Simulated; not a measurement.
# MnGa4: which magnetic order is lowest

Wanted: the moments of MnGa4 and the energy of each order that was tried.

Method: PBEsol; plane-wave spin-polarised DFT, collinear, default PAW files, self-consistent single point.

Experimental background.

“Antiferromagnetic ground state in the MnGa4 intermetallic compound” (2018, arxiv:1802.03256) reports for MnGa4, cubic PtHg4 type, by neutron powder diffraction (annealed stoichiometric polycrystalline sample, 1.5 K): moment (ordered moment per Mn) 0.8 ± 0.03 μB.

### Step 1. The starting structure

The structure is cubic, space group Im-3m (No. 229). Conventional cell: a = 5.544 Å, b = 5.544 Å, c = 5.544 Å, α = 90.00°, β = 90.00°, γ = 90.00°. Nearest to Mn lie 8 Ga at 2.40 Å. Ga has 2 Mn at 2.40 Å nearest. Farther neighbours are not listed.

### Step 2. Start 1: ferro +

The density is converged from the given moments; the state reached depends on that start.

All moments start parallel, the simplest order.

File input.yaml:

```yaml
crystal:
  lattice:
    - [-2.77186439, 2.77186439, 2.77186439]
    - [2.77186439, -2.77186439, 2.77186439]
    - [2.77186439, 2.77186439, -2.77186439]
  atoms:
    - { symbol: Mn, position: [0.0, 0.0, 0.0], spin: 3.5 }
    - { symbol: Ga, position: [0.0, 0.0, 0.5] }
    - { symbol: Ga, position: [0.0, 0.5, 0.0] }
    - { symbol: Ga, position: [0.5, 0.0, 0.0] }
    - { symbol: Ga, position: [0.5, 0.5, 0.5] }
magnetization:
  spin_polarized: true
kpoints:
  mp_grid: { grid: [10, 10, 10] }
hamiltonian:
  xc: pbesol
scf:
  occupations: { method: fermi_dirac, width: 0.15 }
checkpoint:
  write: ground.run
  compress: false
  write_wavefunctions: false
  write_every: 100000
```

The run is started by

```
$ dft run input.yaml --threads 8 --pin off --max-ram 15360MiB --backend cpu --events-out ev --progress --plain --runs-dir out
```

Numbers of over 12 decimals in the logs are rounded to 6 here.

Log:

```text
band count auto-derived: 44 (N_el = 67.0; filled up to band 34; 43 by the electrons, moments and atoms)
Engine: dft, aarch64-unknown-linux-gnu
Pseudopotentials: kind: paw
Pseudopotential: Mn, paw, valence charge 15, recommended cutoff 420 eV (normal), Mn.paw
Pseudopotential: Ga, paw, valence charge 13, recommended cutoff 420 eV (normal), Ga.paw
Functional definition: PBEsol
  exchange = pbesol_x
  correlation = pbesol_c
Crystal: 5 atoms, lattice volume = 85.188 Å³
Basis set: ecut = 420 eV, 1601 PW (Γ)
Bands: 44, of which v1, the nominal top of the filled ones, is band 34 counted from 1 (33 counted from 0)
Symmetry: 48 space group operations
Space group: Im-3m (ITA 229), of the structure as read, at distance tolerance 4.4e-5 Å
Magnetic group: BNS 229.140 (UNI 1642), of the structure as read, at distance tolerance 4.4e-5 Å
k-points: 47 of 1000
Non-local potential: Mn, projectors of the file, l = 0: 3, l = 1: 2, l = 2: 3, l = 3: 1
Non-local potential: Ga, projectors of the file, l = 0: 2, l = 1: 2, l = 2: 3, l = 3: 1
PAW form: soft (Blöchl's): semilocal exchange-correlation on the pseudo side does not see the compensation charge
PAW frozen core: Mn, regenerated for the run's functional, and the local potential with it (the file was generated under x = pbe(κ = 0.804, μ = 0.219515), c = pbe(β = 0.066725))
PAW frozen core: Ga, regenerated for the run's functional, and the local potential with it (the file was generated under x = pbe(κ = 0.804, μ = 0.219515), c = pbe(β = 0.066725))
PAW one-centre angular grid: Mn, 590 points (default); XC on 64 Gauss nodes
PAW one-centre angular grid: Ga, 590 points (default); XC on 64 Gauss nodes
Initial density: superposition of atomic densities (chi_scale 0.1, normalization cell)
Starting moments: Σ|m| = 3.5 μB on 1 of 5 sites
Initial wavefunctions: pseudopotential atomic-orbital guess
Functional: x = pbesol(κ = 0.804, μ = 0.123457), c = pbesol(β = 0.046)
SCF iter   1: F=—  HF=-18843.393862 eV  |F-HF|=—  |Δ(HF+E_count)|=         —  Δρ=1.12e-1 (↑1.12e-1 ↓8.98e-2)  dr2=3.01e0  dr2_m=7.49e0  M=0.643 μB ∫|m|=1.044 μB  β_m=0.30  ethr=3.10e-3  ⟨swp⟩=6.2  Hψ=14401  notcnv=0  defer=5
Mixer restart at iter 1: flushing history
preconditioner: auto → Kerker (q_TF=auto, 2.621 Å⁻¹)  [metal: Δε(μ)=0.022 eV  Ē_g=15.089 eV  σ=0.150 eV  W_gap=0.04  n_scr=18 (ndim 8)  ℏωp=30.9 eV  f_vac=0.000  D(μ)=2.21/eV (n_scr^D=12)]
spin=Collinear: Kerker preconditioning applied to the charge; magnetization (m = ρ↑ − ρ↓) channel mixes plain (no charge-response kernel on spin).
SCF iter   2: F=—  HF=-18842.314314 eV  |F-HF|=—  |Δ(HF+E_count)|=    1.08e0  Δρ=7.48e-2 (↑6.28e-2 ↓7.48e-2)  dr2=2.91e0  dr2_m=3.44e0  M=0.683 μB ∫|m|=1.083 μB  β_m=0.60  ethr=3.10e-3  ⟨swp⟩=2.1  Hψ=5629  notcnv=0  defer=83
SCF iter   3: F=—  HF=-18843.181142 eV  |F-HF|=—  |Δ(HF+E_count)|=   8.67e-1  Δρ=3.71e-2 (↑3.71e-2 ↓1.85e-2)  dr2=8.82e-1  dr2_m=4.58e-1  M=0.484 μB ∫|m|=0.749 μB  β_m=0.62  ethr=3.10e-3  ⟨swp⟩=3.6  Hψ=8903  notcnv=0  defer=84
SCF iter   4: F=—  HF=-18842.576440 eV  |F-HF|=—  |Δ(HF+E_count)|=   6.05e-1  Δρ=8.06e-3 (↑4.91e-3 ↓8.06e-3)  dr2=3.20e-1  dr2_m=1.14e-2  M=0.398 μB ∫|m|=0.575 μB  β_m=0.69  ethr=1.32e-3  ⟨swp⟩=2.7  Hψ=9016  notcnv=0  defer=94
SCF iter   5: F=—  HF=-18842.441106 eV  |F-HF|=—  |Δ(HF+E_count)|=   1.35e-1  Δρ=1.05e-2 (↑1.05e-2 ↓8.87e-3)  dr2=3.13e-1  dr2_m=1.44e-3  M=0.270 μB ∫|m|=0.368 μB  β_m=0.66  ethr=4.78e-4  ⟨swp⟩=2.3  Hψ=5929  notcnv=0  defer=94
SCF iter   6: F=—  HF=-18842.553617 eV  |F-HF|=—  |Δ(HF+E_count)|=   1.13e-1  Δρ=1.09e-2 (↑1.09e-2 ↓7.69e-3)  dr2=3.10e-1  dr2_m=2.22e-3  M=0.270 μB ∫|m|=0.366 μB  β_m=0.83  ethr=4.67e-4  ⟨swp⟩=2.0  Hψ=5275  notcnv=0  defer=91
SCF iter   7: F=—  HF=-18842.600802 eV  |F-HF|=—  |Δ(HF+E_count)|=   4.72e-2  Δρ=2.71e-3 (↑2.71e-3 ↓8.76e-4)  dr2=4.95e-3  dr2_m=2.22e-3  M=0.305 μB ∫|m|=0.415 μB  β_m=0.79  ethr=4.63e-4  ⟨swp⟩=2.2  Hψ=5585  notcnv=0  defer=92
SCF iter   8: F=—  HF=-18842.601285 eV  |F-HF|=—  |Δ(HF+E_count)|=   4.83e-4  Δρ=1.45e-3 (↑1.45e-3 ↓5.94e-4)  dr2=1.24e-3  dr2_m=7.49e-4  M=0.293 μB ∫|m|=0.394 μB  β_m=0.89  ethr=7.38e-6  ⟨swp⟩=2.6  Hψ=7730  notcnv=0  defer=90
SCF iter   9: F=—  HF=-18842.601503 eV  |F-HF|=—  |Δ(HF+E_count)|=   2.18e-4  Δρ=5.15e-4 (↑5.15e-4 ↓4.53e-4)  dr2=2.32e-5  dr2_m=1.80e-4  M=0.272 μB ∫|m|=0.363 μB  β_m=0.95  ethr=1.85e-6  ⟨swp⟩=2.0  Hψ=5930  notcnv=0  defer=90
SCF iter  10: F=—  HF=-18842.601509 eV  |F-HF|=—  |Δ(HF+E_count)|=   6.21e-6  Δρ=3.97e-4 (↑3.97e-4 ↓1.41e-4)  dr2=6.65e-5  dr2_m=5.47e-5  M=0.253 μB ∫|m|=0.336 μB  β_m=0.97  ethr=3.46e-8  ⟨swp⟩=2.4  Hψ=7552  notcnv=0  defer=90
SCF iter  11: F=—  HF=-18842.601514 eV  |F-HF|=—  |Δ(HF+E_count)|=   4.21e-6  Δρ=2.32e-4 (↑2.32e-4 ↓1.11e-4)  dr2=1.25e-4  dr2_m=3.01e-6  M=0.236 μB ∫|m|=0.312 μB  β_m=0.99  ethr=3.46e-8  ⟨swp⟩=2.0  Hψ=7488  notcnv=0  defer=90
SCF iter  12: F=—  HF=-18842.601521 eV  |F-HF|=—  |Δ(HF+E_count)|=   7.23e-6  Δρ=5.85e-5 (↑5.85e-5 ↓9.68e-6)  dr2=3.01e-6  dr2_m=8.25e-7  M=0.233 μB ∫|m|=0.308 μB  β_m=0.99  ethr=3.46e-8  ⟨swp⟩=2.0  Hψ=7445  notcnv=0  defer=90
SCF iter  13: F=—  HF=-18842.601521 eV  |F-HF|=—  |Δ(HF+E_count)|=   4.19e-7  Δρ=1.51e-5 (↑1.51e-5 ↓7.59e-6)  dr2=6.92e-8  dr2_m=9.12e-8  M=0.230 μB ∫|m|=0.303 μB  β_m=1.00  ethr=4.49e-9  ⟨swp⟩=2.0  Hψ=5960  notcnv=0  defer=90
SCF iter  14: F=—  HF=-18842.601521 eV  |F-HF|=—  |Δ(HF+E_count)|=   7.05e-9  Δρ=7.69e-6 (↑7.69e-6 ↓7.08e-6)  dr2=2.08e-7  dr2_m=1.49e-10  M=0.229 μB ∫|m|=0.302 μB  β_m=0.90  ethr=1.03e-10  ⟨swp⟩=2.5  Hψ=7539  notcnv=0  defer=90
SCF iter  15: F=—  HF=-18842.601521 eV  |F-HF|=—  |Δ(HF+E_count)|=   4.40e-9  Δρ=5.28e-7 (↑4.58e-7 ↓5.28e-7)  dr2=6.21e-10  dr2_m=1.05e-11  M=0.229 μB ∫|m|=0.302 μB  β_m=0.95  ethr=1.03e-10  ⟨swp⟩=2.0  Hψ=7364  notcnv=0  defer=90
SCF iter  16: F=-18842.601521 eV  HF=-18842.601521 eV  |F-HF|=1.46e-9  |Δ(HF+E_count)|=  2.40e-10  Δρ=6.97e-7 (↑6.97e-7 ↓5.61e-7)  dr2=1.51e-9  dr2_m=3.92e-12  M=0.229 μB ∫|m|=0.302 μB  ethr=1.00e-12  ⟨swp⟩=1.1  Hψ=12076  notcnv=0
SCF 1 converged in 16 iterations: F = -18842.601521 eV  dr2 = 1.51e-9
  greatest PAW one-centre occupation: 1.000 electrons in one spin orbital (limit 2), on the Mn atom at site 0 (counted from 0), in its partial waves of l = 0
SCF converged after 16 iterations
Magnetization: 0.2287 μB (33.6143 up, 33.3857 down)
Absolute magnetization: 0.2997 μB (∫|ρ↑−ρ↓|, with the PAW one-centre terms)
Spin contamination: 0.0069 ħ² per cell (⟨S²⟩ above its minimum at these occupations)
Per-site moments (μB) at R_I (Å): [(0.239737, 0.990208), (-0.00366838, 0.990208), (-0.00366838, 0.990208), (-0.00366838, 0.990208), (-0.00366838, 0.990208)]
Free energy (F): -18842.601521 eV
Harris-Foulkes:  -18842.601521 eV  (|F-HF|=1.46e-9)
Internal energy: -18842.407824 eV  (E = F + TS)
E sigma→0 (E₀):  -18842.504673 eV
Entropy (-TS):   -0.193697 eV (-38.739 meV/atom)
Fermi energy:    11.069866 eV
--- Per-component energies (eV) ---
  E_band       = -378.665030
  E_kinetic    = 775.198268
  E_local      = -9718.370403  (includes V_loc(G=0)·N_el)
  E_nonlocal   = 1935.498122
  E_hartree    = 4468.762643
  E_xc         = -391.677458
  E_vxc        = -383.350142  (∫ρ·V_xc dr)
  E_paw        = -9057.658328  (= ΣΔE_a)
  E_vpaw       = -1925.163145  (= ΣTr[D̂ρ^β])
  E_aug_tail   = -0.000276  (compensation charges beyond the density's cutoff)
  E_ewald      = -6857.781953
  E_core_change = 3.621562  (= ΣΔE_core)
  E_smearing   = -0.193697  (= −TS)
  E_closure    = -0.000000  (closes the sum)
  Σ components = -18842.601521   (vs F -18842.601521, Δ=0.00e0)
```

Wall time 4.3 s (8 threads of Arm Neoverse V2, shared host); peak memory 0.67 GiB; 30 s of CPU time.

Site moment by atom:

```tsv
atom	site moment (μB)
Mn1	0.240
Ga2	-0.004
Ga3	-0.004
Ga4	-0.004
Ga5	-0.004
```

The run ends ferromagnetic, with moments up to 0.240 μB.

### Step 3. Start 2: antiferro q=(1/2,1/2,1/2) +−

Wavevectors q are in fractions of the reciprocal vectors of the first cell as typed.

Opposed moments come next; the k mesh has the same density, so that energies compare.

The cell is doubled to 10 atoms to hold this order.

input.yaml, the sections that differ from step 2:

```yaml
crystal:
  lattice:
    - [-5.54372878, 5.54372878, 5.54372878]
    - [0.0, 0.0, 5.54372878]
    - [0.0, 5.54372878, 0.0]
  atoms:
    - { symbol: Mn, position: [0.0, 0.0, 0.0], spin: 3.5 }
    - { symbol: Mn, position: [0.5, 0.0, 0.0], spin: -3.5 }
    - { symbol: Ga, position: [0.75, 0.0, 0.5] }
    - { symbol: Ga, position: [0.25, 0.0, 0.5] }
    - { symbol: Ga, position: [0.75, 0.5, 0.0] }
    - { symbol: Ga, position: [0.25, 0.5, 0.0] }
    - { symbol: Ga, position: [0.25, 0.0, 0.0] }
    - { symbol: Ga, position: [0.75, 0.0, 0.0] }
    - { symbol: Ga, position: [0.75, 0.5, 0.5] }
    - { symbol: Ga, position: [0.25, 0.5, 0.5] }
kpoints:
  mp_grid: { grid: [5, 10, 10] }
# magnetization, hamiltonian, scf, checkpoint: as in step 2
```

Log:

```text
[...]
Crystal: 10 atoms, lattice volume = 170.375 Å³
Basis set: ecut = 420 eV, 3287 PW (Γ)
Bands: 86, of which v1, the nominal top of the filled ones, is band 67 counted from 1 (66 counted from 0)
[... 1 set-up line as in the run before ...]
[...]
k-points: 28 of 500
[...]
Starting moments: Σ|m| = 7 μB on 2 of 10 sites
Starting magnetic order: antiferromagnet; a translation exchanges its spin sublattices: spin-degenerate at every k-point
[...]
SCF iter   1: F=—  HF=-37686.120477 eV  |F-HF|=—  |Δ(HF+E_count)|=         —  Δρ=8.37e-2 (↑8.37e-2 ↓8.37e-2)  dr2=5.75e0  dr2_m=9.89e0  M=0.000 μB ∫|m|=3.170 μB  β_m=0.30  ethr=3.10e-3  ⟨swp⟩=5.4  Hψ=8086  notcnv=0  defer=23
[...]
SCF iter  16: F=-37685.229526 eV  HF=-37685.229526 eV  |F-HF|=1.46e-11  |Δ(HF+E_count)|=  4.80e-10  Δρ=5.75e-8 (↑5.75e-8 ↓5.75e-8)  dr2=3.32e-11  dr2_m=3.58e-13  M=0.000 μB ∫|m|=2.200 μB  ethr=7.88e-12  ⟨swp⟩=1.7  Hψ=5681  notcnv=0
SCF 1 converged in 16 iterations: F = -37685.229526 eV  dr2 = 3.32e-11
[...]
SCF converged after 16 iterations
Magnetization: 0.0000 μB (67.0000 up, 67.0000 down)
Absolute magnetization: 2.2122 μB (∫|ρ↑−ρ↓|, with the PAW one-centre terms)
[...]
Per-site moments (μB) at R_I (Å): [(0.864868, 0.990208), (-0.864868, 0.990208), (-3.0618970921514694e-17, 0.990208), (3.205822109475391e-17, 0.990208), (-2.8908426294843314e-17, 0.990208), (3.0347676468082584e-17, 0.990208), (4.5718663881079914e-17, 0.990208), (8.201954142109203e-17, 0.990208), (-3.380467855318224e-17, 0.990208), (3.236542837994293e-17, 0.990208)]
Free energy (F): -37685.229526 eV
[...]
Internal energy: -37684.926644 eV  (E = F + TS)
E sigma→0 (E₀):  -37685.078085 eV
Entropy (-TS):   -0.302881 eV (-30.288 meV/atom)
Fermi energy:    11.046343 eV
[...]
```

The job ended after 8 s (8 threads; peak memory 1.3 GiB).

Site moment by atom:

```tsv
atom	site moment (μB)
Mn1	0.865
Mn2	-0.865
Ga3	0.000
Ga4	0.000
Ga5	0.000
Ga6	0.000
Ga7	0.000
Ga8	0.000
Ga9	0.000
Ga10	0.000
```

The run ends antiferromagnetic, with moments up to 0.865 μB, 2.65 meV an atom below the first run in free energy.

### Step 4. Start 3: antiferro q=(0,0,1/2) +−

The density is converged from the given moments; the state reached depends on that start.

This order needs a doubled cell of 10 atoms.

This run holds the same structure in another cell (a 9.602 → 4.801 Å, b 5.544 → 4.801 Å, c 5.544 → 9.602 Å, α 90.0 → 109.5°, β 54.7 → 109.5°, γ 54.7 → 109.5°).

input.yaml, the sections that differ from step 3:

```yaml
crystal:
  lattice:
    - [-2.77186439, 2.77186439, 2.77186439]
    - [2.77186439, -2.77186439, 2.77186439]
    - [5.54372878, 5.54372878, -5.54372878]
  atoms:
    - { symbol: Mn, position: [0.0, 0.0, 0.0], spin: 3.5 }
    - { symbol: Mn, position: [0.0, 0.0, 0.5], spin: -3.5 }
    - { symbol: Ga, position: [0.0, 0.0, 0.25] }
    - { symbol: Ga, position: [0.0, 0.0, 0.75] }
    - { symbol: Ga, position: [0.0, 0.5, 0.0] }
    - { symbol: Ga, position: [0.0, 0.5, 0.5] }
    - { symbol: Ga, position: [0.5, 0.0, 0.0] }
    - { symbol: Ga, position: [0.5, 0.0, 0.5] }
    - { symbol: Ga, position: [0.5, 0.5, 0.25] }
    - { symbol: Ga, position: [0.5, 0.5, 0.75] }
kpoints:
  mp_grid: { grid: [10, 10, 5] }
# magnetization, hamiltonian, scf, checkpoint: as in step 3
```

Log:

```text
[...]
Crystal: 10 atoms, lattice volume = 170.375 Å³
Basis set: ecut = 420 eV, 3275 PW (Γ)
Bands: 86, of which v1, the nominal top of the filled ones, is band 67 counted from 1 (66 counted from 0)
Symmetry: 8 space group operations
[...]
k-points: 93 of 500
[...]
Starting moments: Σ|m| = 7 μB on 2 of 10 sites
[...]
k-point 0 ↑: bands = [... 63 lower, 9.4929, 9.9345, 9.9345, 9.9376, 9.9376, 9.9376, 11.6001, 11.6430, ... 15 higher]
  k-point 1 ↑: bands = [... 63 lower, 9.4743, 9.4845, 9.6426, 10.2406, 10.2779, 10.5064, 11.5324, 11.5874, ... 15 higher]
  k-point 2 ↑: bands = [... 63 lower, 9.2781, 9.4657, 9.4789, 10.6841, 10.8712, 10.9929, 11.1934, 11.3323, ... 15 higher]
  k-point 92 ↓: bands = [... 63 lower, 8.8489, 8.9637, 9.0358, 11.1896, 11.2496, 11.3159, 11.6257, 11.9392, ... 15 higher]
[key lines of the parts left out:]
SCF converged after 17 iterations
Magnetization: 0.0000 μB (67.0000 up, 67.0000 down)
Free energy (F): -37685.202604 eV
Fermi energy:    11.076692 eV
```

The job ended after 3.8 min (8 threads; peak memory 7.3 GiB).

The site moment vanishes on all atoms.

The run ends non-magnetic by the rule used here (no moment over 0.15 μB; the largest is 0.000).

### Step 5. Energies of the orders

Lowest of the starts tried; no proof of the ground state; «order kept» is no where a typed moment turned over or fell under 0.15 μB. Ranking, by row:

```tsv
typed order	final state	order kept	energy over the lowest (meV an atom)	energy (meV a magnetic atom)	largest moment (μB)	net moment (μB a cell)	atoms
antiferro q=(1/2,1/2,1/2) +-	antiferromagnetic	yes	0	0	0.865	0	10
ferro +	ferromagnetic	yes	2.648	13.24	0.24	0.229	5
antiferro q=(0,0,1/2) +-	non-magnetic	no	2.692	13.46	0	0	10
```

### Step 6. What came out

```yaml
lowest_state_found: antiferromagnetic (typed antiferro q=(1/2,1/2,1/2) +−)
largest_site_moment_in_that_state: 0.865 μB
net_moment_a_cell_in_that_state: 0 μB
next_state: ferromagnetic, 13.2 meV a magnetic atom higher
```

In words: Of the runs that finished, the antiferromagnetic state from the start «antiferro q=(1/2,1/2,1/2) +−» lies lowest, with moments up to 0.865 μB, 13 meV a magnetic atom below the next, a ferromagnetic state. 1 of 3 starts lost or turned typed moments, so their energies belong to the state reached, not the one typed. These are free energies at a smearing of 0.15 eV; extrapolated to zero width the step to the next state is 34.4 meV a magnetic atom.

Caveats: Only free energies at a smearing of 0.15 eV are compared; with states at the Fermi level the differences shift at zero width. Only 3 distinct collinear end states were compared; further patterns, canted and longer-period orders are not in the ranking. Computed site moments are spin alone, inside a sphere; measured ones hold the orbital part as well. The cell is a computed entry of a database, at its computed volume; whether it is the phase that this substance takes at low temperature was not checked, so the results belong to this structure alone.

Comparison with the measured values:

| quantity | measured | PBEsol |
| --- | --- | --- |
| moment (Mn) (μB) | 0.8 | 0.86 (+8.1 %) |

Measured values from arxiv:1802.03256 (2018).

Verdict: The moment is off by +8.1 %. No cell relaxation is part of this session.

[Logs and program files are shortened in this print: banners, set-up blocks, solver, clock and traceback lines can be left out without a mark of their own.]

[Logs are printed without paths, hosts, clocks, repeated set-up lines and the standing remarks that a program may print on its own settings, such as how far it seeks lower states.]

[Hosts, paths, dates, database ids (printed as entryN), source tags and the programs' standing remarks are cut or masked in the printed files.]

[Where a cell is said to come from a database of computed structures, the database is the Materials Project.]
